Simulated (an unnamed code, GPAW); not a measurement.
**Accuracy in the optics of SrSn2N2 (model structure)**

Settings are changed, step by step, from a base run on SrSn2N2 (model structure). The structure is a model built here, which may or may not match a known phase. The cell is first relaxed with the unnamed code.

Program: GPAW 26.7.0. Level of theory: DFT, RPBE, plane-wave PAW (GPAW data sets), scalar-relativistic, RPA, optical limit. Results are calculated unless marked as measured.

## 1. Starting point

The cell holds 5 atoms: 2 Sn, 1 Sr and 2 N. Its edges and angles: a = 3.511 Å, b = 3.511 Å, c = 35.182 Å, α = 90.0°, β = 90.0°, γ = 120.0°. All Pb replaced by Sn in a single layer of SrPb2N2. Vacuum lies along c. The height across the vacuum is the one that the program set for its solve, not the one typed.

Structure file:

```cif
data_structure
_symmetry_space_group_name_H-M 'P 1'
_symmetry_Int_Tables_number 1
_cell_length_a 3.5107
_cell_length_b 3.5107
_cell_length_c 35.1821
_cell_angle_alpha 90.000
_cell_angle_beta 90.000
_cell_angle_gamma 120.000
_cell_volume 375.52
loop_
_atom_site_label
_atom_site_type_symbol
_atom_site_fract_x
_atom_site_fract_y
_atom_site_fract_z
_atom_site_occupancy
Sn1 Sn 0.00000 0.00000 0.22904 1
Sn2 Sn 0.33333 0.66667 0.39080 1
Sr3 Sr 0.66667 0.33333 0.30992 1
N4 N 0.00000 0.00000 0.35545 1
N5 N 0.33333 0.66667 0.26439 1
```

## 2. Relaxation

Spectra hang on bond lengths, so the cell is first brought to its minimum.

This step: DFT, RPBE, plane-wave PAW, default files, scalar-relativistic, relaxation (unnamed code).

The input, input.yaml:

```yaml
crystal:
  lattice:
    - [3.51066548, 0.0, 0.0]
    - [-1.75533275, 3.04032549, 0.0]
    - [0.0, 0.0, 21.80736046]
  atoms:
    - { symbol: Sn, position: [0.0, 0.0, 0.36951588] }
    - { symbol: Sn, position: [0.33333333, 0.66666667, 0.63048412] }
    - { symbol: Sr, position: [0.66666667, 0.33333333, 0.5] }
    - { symbol: "N", position: [0.0, 0.0, 0.57345175] }
    - { symbol: "N", position: [0.33333333, 0.66666667, 0.42654825] }
  periodic: [true, true, false]
kpoints:
  mp_grid: { grid: [7, 7, 1] }
scf:
  occupations: { method: fermi_dirac, width: 0.05 }
hamiltonian:
  xc: rpbe
output:
  forces: true
  stress: true
  write_density: true
  write_potential: true
  elf: true
  volumetric_format: npy
relax:
  f_tol: 0.02
  max_steps: 50
  cell: {}
```

Run with:

```sh
$ dft run input.yaml --threads 1 --pin off --max-ram 4096MiB --backend cpu --events-out ev --progress --plain --runs-dir out
```

Numbers of over 12 decimals in the logs are rounded to 6 here.

Log:

```text
[...]
cell:  # Å, volume = 375.5309 Å³
    - [3.510726, 5.773601493665954e-9, 0]
    - [-1.755363, 3.040378, 0]
    - [0, 0, 35.182057]
  atoms:
    - { symbol: Sn, position: [2.2204460616580223e-17, 2.3684757708398862e-17, 0.226373] }
    - { symbol: Sn, position: [0.333333, 0.666667, 0.393470] }
    - { symbol: Sr, position: [0.666667, 0.333333, 0.309922] }
    - { symbol: N, position: [2.2204460616580223e-17, 2.3684757708398862e-17, 0.358252] }
    - { symbol: N, position: [0.333333, 0.666667, 0.261591] }
[key lines of the parts left out:]
SCF converged after 9 iterations
Free energy (F): -16388.395348 eV
Fermi energy:    -4.374259 eV
P = ½ c Tr σ = 0.0414 N/m
```

The job ended after 42 s (1 thread of Arm Neoverse V1, shared host; peak memory 0.55 GiB).

With the open boundary the program solves in a cell lengthened to 35.2 Å along the normal; volumes below are of that cell.

The steps of the relaxation:

```csv
step,energy less that of the first step (eV),largest force component (eV/Å),volume (Å³)
1,0.0000,0.4153,375.52
2,-0.0102,0.4625,375.05
3,-0.0619,0.0455,377.13
4,-0.0625,0.0257,376.52
5,-0.0630,0.0088,375.53
6*,-0.0630,0.0088,375.53
```

Relaxation steps marked * repeat the geometry before them on a plane-wave basis chosen anew for their cell, so energy and pressure can jump there.

The run keeps the 12 symmetry operations that it works with, so distortions that break them were not tested.

```csv
cell as run,before,after,change
a (Å),3.511,3.511,+0.0 %
b (Å),3.511,3.511,+0.0 %
```

The atoms that moved most (Å, along periodic axes as changes of fractional coordinates times the final cell, across vacuum about the mean position):

```csv
atom,dx,dy,dz,length
N4,0.000,0.000,0.099,0.099
N5,0.000,0.000,-0.099,0.099
Sn1,0.000,0.000,-0.094,0.094
Sn2,0.000,0.000,0.094,0.094
```

The relaxed structure:

```xyz
5
Lattice="3.5107 0.0000 0.0000 -1.7554 3.0404 0.0000 0.0000 0.0000 35.1821" Properties=species:S:1:pos:R:3
Sn    0.0000    0.0000    7.9643
Sn    0.0000    2.0269   13.8431
Sr    1.7554    1.0135   10.9037
N     0.0000    0.0000   12.6040
N     0.0000    2.0269    9.2033
```

The relaxation ends with a largest force component of 0.0088 eV/Å.

## 3. Ground state

First the ground state: is it a metal or has it a gap?

This step: DFT, RPBE, plane-wave PAW (GPAW data sets), scalar-relativistic, ground state (GPAW 26.7.0).

The cell differs from the one that the last finished run ended in (c 35.182 → 21.807 Å).

The input, gs.py:

```python
from ase import Atoms
from ase.dft.bandgap import bandgap
from gpaw import GPAW, PW, FermiDirac

atoms = Atoms(['Sn', 'Sn', 'Sr', 'N', 'N'],
              cell=[[3.51072559, 0.00000001, 0.00000000],
                    [-1.75536280, 3.04037754, 0.00000000],
                    [0.00000000, 0.00000000, 21.80736046]],
              scaled_positions=[[0.00000000, 0.00000000, 0.36520971],
                                [0.33333333, 0.66666667, 0.63479029],
                                [0.66666667, 0.33333333, 0.50000000],
                                [0.00000000, 0.00000000, 0.57797228],
                                [0.33333333, 0.66666667, 0.42202772]],
              pbc=[True, True, False])
atoms.calc = GPAW(mode=PW(500), xc='RPBE', kpts={'size': (7, 7, 1), 'gamma': True},
                  occupations=FermiDirac(0.05), maxiter=150, txt='gs.txt')
print('energy (eV)', atoms.get_potential_energy())
print('Fermi level (eV)', atoms.calc.get_fermi_level())
print('valence electrons', atoms.calc.get_number_of_electrons())
print('gap (eV)', bandgap(atoms.calc, output=None)[0])
print('direct gap (eV)', bandgap(atoms.calc, direct=True, output=None)[0])
atoms.calc.write('gs.gpw')
```

Run with:

```sh
$ OMP_NUM_THREADS=1 python gs.py
```

Log:

```text
__  _  _
 | _ |_)|_||  |
 |__||  | ||/\| - 26.7.0

Versions:
  Python: 3.12.14
  ASE:    3.29.0
  Numpy:  2.5.5
  Scipy:  1.18.1
  Libxc:  7.0.0

Input parameters:
  mode=PW(ecut=500.0),
  kpts=MonkhorstPack(size=(7, 7, 1), gamma=True),
  maxiter=150,
  occupations=Occupations(name='fermi-dirac', width=0.05, fixmagmom=False),
  xc=XC(name='RPBE')

Diagonalizing LCAO Hamiltonian
Converting LCAO to pw mode

         Sn

[...]
|         17 |        -6.228 |     2.000 |
[...]
|         29 |         5.277 |     0.000 |
|         30 |         5.277 |     0.000 |

Gap: 1.728 eV
Transition (v -> c):
  (s=0, k=0, n=23, [0.00, 0.00, 0.00]) -> (s=0, k=0, n=24, [0.00, 0.00, 0.00])
No difference between direct/indirect transitions
vacuum-level: 4.884  # V

--- standard output ---
energy (eV) -24.562618
Fermi level (eV) 0.464650
valence electrons 48.0
gap (eV) 1.727593
direct gap (eV) 1.727593
[key lines of the parts left out:]
Converged in 12 steps
Free energy:     -24.562618
dipole moment: (-10.401527, -17.778431, -0.000015)  # |e|*Ang
```

Read-outs, printed or worked out from the files:

* energy: -24.56 eV
* Fermi energy: 0.4647 eV
* gap on the k-mesh: 1.728 eV
* direct gap on the mesh: 1.728 eV
* electrons: 48

There is a gap, 1.73 eV on this mesh (points off the mesh can give less), so no carriers' term is needed.

## 4. Bands for the response

The response needs many more empty bands than the density does.

This step: DFT, RPBE, plane-wave PAW (GPAW data sets), scalar-relativistic, bands at fixed density (GPAW 26.7.0).

The input, nscf.py:

```python
from ase.dft.bandgap import bandgap
from gpaw import GPAW, FermiDirac

calc = GPAW('gs.gpw').fixed_density(kpts={'size': (18, 18, 1), 'gamma': True}, nbands=59, convergence={'bands': 53},
                                    occupations=FermiDirac(0.001), txt='nscf.txt')
print('gap (eV)', bandgap(calc, output=None)[0])
print('direct gap (eV)', bandgap(calc, direct=True, output=None)[0])
calc.write('full.gpw', mode='all')
```

Run with:

```sh
$ OMP_NUM_THREADS=1 python nscf.py
```

Log:

```text
Diagonalizing LCAO Hamiltonian
Converting LCAO to pw mode
convergence criteria:
- Maximum integral of absolute [eigenst]ate change: 4e-08 eV^2 / valence electron
maximum number of iterations: 150

SCF iterations
|iter     |      energy | eigst |  dens |
|iter:   1||             | +3.11 |       |
|iter:   2||             | +1.78 |       |
|iter:   3||             | +0.94 |       |
[...]
|iter:  12||             | -6.73 |       |
|iter:  13||             | -7.28 |       |
|iter:  14||             | -7.76c|       |
SCF steps: 14
  __  _  _
 | _ |_)|_||  |
 |__||  | ||/\| - 26.7.0

Versions:
  Python: 3.12.14
  ASE:    3.29.0
  Numpy:  2.5.5
  Scipy:  1.18.1
  Libxc:  7.0.0

Input parameters:
  mode=PW(ecut=500.0),
  convergence={'bands': 53},
  gpts=array([ 20,  20, 120]),
  kpts=MonkhorstPack(size=(18, 18, 1), gamma=True),
  maxiter=150,
  nbands=59,
  occupations=Occupations(name='fermi-dirac', width=0.001, fixmagmom=False),
  parallel={},
  xc=XC(name='RPBE')

--- standard output ---
gap (eV) 1.727593
direct gap (eV) 1.727593
```

## 5. Dielectric function, RPA

Local fields let the induced charge screen the field inside the cell, which as a rule lowers ε, most along directions where the density is uneven.

This step: DFT, RPBE, plane-wave PAW (GPAW data sets), scalar-relativistic, RPA, optical limit (GPAW 26.7.0).

The input, df.py:

```python
from gpaw.response.df import DielectricFunction

df = DielectricFunction('full.gpw', frequencies={'type': 'nonlinear', 'domega0': 0.03, 'omega2': 8},
                        ecut=30,
                        eta=0.2,
                        nbands=53,
                        truncation='2D',
                        txt='df.txt')
for direction in ['x', 'z']:
    df.get_polarizability(xc='RPA', direction=direction, filename=f'df_{direction}.csv')
```

Run with:

```sh
$ OMP_NUM_THREADS=1 python df.py
```

Log:

```text
Using integrator: PointIntegrator
NonLinearFrequencyDescriptor(from 0.000 to 49.845 eV, 465 points)
Nonperiodic BCs:  [False False  True]
Using integrator: PointIntegrator
NonLinearFrequencyDescriptor(from 0.000 to 49.845 eV, 465 points)
Nonperiodic BCs:  [False False  True]

Calculating chi0 body with:
    Ground state adapter containing:
    Number of spins: 1
    Number of kpoints: 324
    Number of irreducible kpoints: 91
    Number of completely occupied states: 24
    Number of partially occupied states: 24

    Linear response parametrization:
    q_c: [0.0, 0.0, 0.0]
[...]
Calculating chi0 optical extensions with:
    Ground state adapter containing:
    Number of spins: 1
    Number of kpoints: 324
    Number of irreducible kpoints: 91
    Number of completely occupied states: 24
    Number of partially occupied states: 24

    Linear response parametrization:
    Number of frequency points: 465
    Planewave cutoff: 30.0
    Number of bands: 53
    Number of planewaves: 97
    Broadening (eta): 0.2
Integrating chi0 head and wings.

Symmetries of q_c:
    Direct symmetries (Uq -> q): 2
    Indirect symmetries (TUq -> q): 2
In total 4 allowed symmetries.

91 groups of equivalent kpoints. 71.913580% reduction.

Integral kind: spectral function wings
```

Read-outs, printed or worked out from the files:

| Item | Value |
| --- | --- |
| static polarisability along x | 6.459 Å |
| strongest absorbance peak | 4.176 eV |
| peak absorbance | 20.47 % |

Values under the direct gap are tails of Lorentzian lines. Absorbance of the free sheet, E ∥ x against photon energy; read off at these points:

```csv
photon energy (eV),"absorbance of the free sheet, E ∥ x (%)"
0.000,0
0.250,0.00803
0.500,0.0335
0.750,0.0815
1.000,0.164
1.250,0.307
1.500,0.594
1.750,1.31
2.000,2.55
2.250,4.48
2.500,7.78
2.750,12.4
3.000,14.7
3.250,14.3
3.500,15.6
3.750,16.7
4.000,19.3
4.156,20.5
4.250,20.3
4.500,18.3
4.750,18.9
5.000,18.6
5.250,16.1
5.500,14.4
5.750,13.0
6.000,13.4
6.250,14.7
6.500,15.4
6.750,15.1
7.000,15.0
7.250,13.1
7.500,11.5
7.750,10.2
8.000,9.42
8.250,10.1
8.500,10.5
8.750,10.4
9.000,9.98
9.250,9.59
9.500,7.98
9.750,6.78
10.000,6.26
10.250,5.89
10.500,5.56
```

## 6. Tetrahedron sum

Another way to do the sum over the zone.

df.py: that of step 5 with these lines changed.

```diff
@@ -7,4 +7,5 @@
                         truncation='2D',
+                        integrationmode='tetrahedron integration',
                         txt='df.txt')
-for direction in ['x', 'z']:
+for direction in ['x']:
     df.get_polarizability(xc='RPA', direction=direction, filename=f'df_{direction}.csv')
```

Run with:

```sh
$ OMP_NUM_THREADS=1 python df.py
```

Log:

```text
Using integrator: TetrahedronIntegrator
NonLinearFrequencyDescriptor(from 0.000 to 49.845 eV, 465 points)
Nonperiodic BCs:  [False False  True]
Using integrator: TetrahedronIntegrator
NonLinearFrequencyDescriptor(from 0.000 to 49.845 eV, 465 points)
Nonperiodic BCs:  [False False  True]

Calculating chi0 body with:
    Ground state adapter containing:
    Number of spins: 1
    Number of kpoints: 324
    Number of irreducible kpoints: 91
    Number of completely occupied states: 24
    Number of partially occupied states: 24

    Linear response parametrization:
[...]
91 groups of equivalent kpoints. 71.913580% reduction.

Calculating chi0 optical extensions with:
    Ground state adapter containing:
    Number of spins: 1
    Number of kpoints: 324
    Number of irreducible kpoints: 91
    Number of completely occupied states: 24
    Number of partially occupied states: 24

    Linear response parametrization:
    Number of frequency points: 465
    Planewave cutoff: 30.0
    Number of bands: 53
    Number of planewaves: 97
    Broadening (eta): 0.2
Integrating chi0 head and wings.

Symmetries of q_c:
    Direct symmetries (Uq -> q): 2
    Indirect symmetries (TUq -> q): 2
In total 4 allowed symmetries.

91 groups of equivalent kpoints. 71.913580% reduction.
```

This step gave:

- static polarisability along x: 6.25 Å
- strongest absorbance peak: 4.193 eV
- peak absorbance: 21.42 %

The tetrahedron sum gives smoother curves; where it departs from the point sum, at least one of the two isn't converged on this mesh.

The runs together. Table of absorbance of the free sheet by photon energy; read off at these points:

```csv
photon energy (eV),base run (%),tetrahedron sum (%)
0.00,0,0
0.50,0.0335,0.0302
1.00,0.164,0.145
1.50,0.594,0.490
2.00,2.55,2.10
2.50,7.78,6.50
3.00,14.7,13.8
3.50,15.6,14.6
4.00,19.3,20.1
4.16,20.5,21.4
4.20,20.5,21.4
4.50,18.3,20.0
5.00,18.6,19.4
5.50,14.4,14.9
6.00,13.4,13.7
6.50,15.4,14.9
7.00,15.0,14.1
7.50,11.5,10.7
8.00,9.42,8.96
8.50,10.5,10.2
9.00,9.98,10.1
9.50,7.98,8.15
10.00,6.26,6.23
10.50,5.56,5.78
```

The static polarisability goes from 6.46 to 6.25 Å and the strongest peak goes from 4.18 to 4.19 eV.

## 7. Local-field cutoff, 130 eV

Local fields come from the short-wavelength part of the response; the cutoff sets how many plane waves describe it.

The input, df.py:

```python
from gpaw.response.df import DielectricFunction

df = DielectricFunction('full.gpw', frequencies={'type': 'nonlinear', 'domega0': 0.03, 'omega2': 8},
                        ecut=130,
                        eta=0.2,
                        nbands=53,
                        truncation='2D',
                        txt='df.txt')
for direction in ['z']:
    df.get_polarizability(xc='RPA', direction=direction, filename=f'df_{direction}.csv')
```

Run with:

```sh
$ OMP_NUM_THREADS=1 python df.py
```

Log:

```text
Using integrator: PointIntegrator
NonLinearFrequencyDescriptor(from 0.000 to 49.845 eV, 465 points)
Nonperiodic BCs:  [False False  True]
Using integrator: PointIntegrator
NonLinearFrequencyDescriptor(from 0.000 to 49.845 eV, 465 points)
Nonperiodic BCs:  [False False  True]

Calculating chi0 body with:
    Ground state adapter containing:
    Number of spins: 1
    Number of kpoints: 324
    Number of irreducible kpoints: 91
    Number of completely occupied states: 24
    Number of partially occupied states: 24

    Linear response parametrization:
    q_c: [0.0, 0.0, 0.0]
[...]
Calculating chi0 optical extensions with:
    Ground state adapter containing:
    Number of spins: 1
    Number of kpoints: 324
    Number of irreducible kpoints: 91
    Number of completely occupied states: 24
    Number of partially occupied states: 24

    Linear response parametrization:
    Number of frequency points: 465
    Planewave cutoff: 130.0
    Number of bands: 53
    Number of planewaves: 815
    Broadening (eta): 0.2
Integrating chi0 head and wings.

Symmetries of q_c:
    Direct symmetries (Uq -> q): 2
    Indirect symmetries (TUq -> q): 2
In total 4 allowed symmetries.

91 groups of equivalent kpoints. 71.913580% reduction.

Integral kind: spectral function wings
```

The runs together. Table of Im polarisability per area by photon energy; read off at these points:

```csv
photon energy (eV),base run (Å),"local-field cutoff, 130 eV (Å)"
0.00,0,0
0.50,0.00133,0.00131
1.00,0.00308,0.00301
1.50,0.00730,0.00704
2.00,0.0218,0.0208
2.50,0.0276,0.0264
3.00,0.0351,0.0335
3.50,0.0553,0.0536
4.00,0.0558,0.0564
4.50,0.0726,0.0734
5.00,0.115,0.116
5.50,0.134,0.137
6.00,0.172,0.175
6.50,0.185,0.185
7.00,0.248,0.247
7.10,0.254,0.257
7.21,0.252,0.259
7.50,0.223,0.234
8.00,0.177,0.184
8.50,0.178,0.185
9.00,0.157,0.158
9.50,0.213,0.213
10.00,0.279,0.281
10.50,0.360,0.361
```

The Im polarisability per area (base run) has a distinct peak at 7.10 eV. 

## 8. One more variant

In this try the input is made faulty on purpose, to show what that does.

The input, df.py:

```python
from gpaw.response.df import DielectricFunction

df = DielectricFunction('full.gpw', frequencies={'type': 'nonlinear', 'domega0': 0.03, 'omega2': 8},
                        ecut=30,
                        eta=0.2,
                        nbands=53,
                        txt='df.txt')
for direction in ['z']:
    df.get_dielectric_function(xc='RPA', direction=direction, filename=f'df_{direction}.csv')
```

Run with:

```sh
$ OMP_NUM_THREADS=1 python df.py
```

Log:

```text
Using integrator: PointIntegrator
NonLinearFrequencyDescriptor(from 0.000 to 49.845 eV, 465 points)
Nonperiodic BCs:  [False False  True]
Using integrator: PointIntegrator
NonLinearFrequencyDescriptor(from 0.000 to 49.845 eV, 465 points)
Nonperiodic BCs:  [False False  True]

Calculating chi0 body with:
    Ground state adapter containing:
    Number of spins: 1
    Number of kpoints: 324
    Number of irreducible kpoints: 91
    Number of completely occupied states: 24
    Number of partially occupied states: 24

    Linear response parametrization:
    q_c: [0.0, 0.0, 0.0]
    Number of frequency points: 465
    Planewave cutoff: 30.0
    Number of bands: 53
    Number of planewaves: 97
    Broadening (eta): 0.2

Integrating chi0 body.

Symmetries of q_c:
    Direct symmetries (Uq -> q): 2
    Indirect symmetries (TUq -> q): 2
In total 4 allowed symmetries.

91 groups of equivalent kpoints. 71.913580% reduction.

Integral kind: spectral function

Calculating chi0 optical extensions with:
    Ground state adapter containing:
    Number of spins: 1
    Number of kpoints: 324
    Number of irreducible kpoints: 91
    Number of completely occupied states: 24
    Number of partially occupied states: 24

    Linear response parametrization:
    Number of frequency points: 465
    Planewave cutoff: 30.0
    Number of bands: 53
    Number of planewaves: 97
    Broadening (eta): 0.2
Integrating chi0 head and wings.

Symmetries of q_c:
    Direct symmetries (Uq -> q): 2
    Indirect symmetries (TUq -> q): 2
In total 4 allowed symmetries.

91 groups of equivalent kpoints. 71.913580% reduction.

Integral kind: spectral function wings
```

The run finished. A setting was moved off its sound value on purpose, so it serves as a test and not as the result.

The fault put into the input: no Coulomb truncation for a sheet.

The cure is to go back to the base run's input.

[end of part 1 of 2]

[Machine, clock and banner lines and Python warnings are left out of the logs.]

[Logs are printed without paths, hosts, clocks, repeated set-up lines and the standing remarks that a program may print on its own settings, such as how far it seeks lower states.]

[Hosts, paths, dates, database ids (printed as entryN), source tags and the programs' standing remarks are cut or masked in the printed files.]
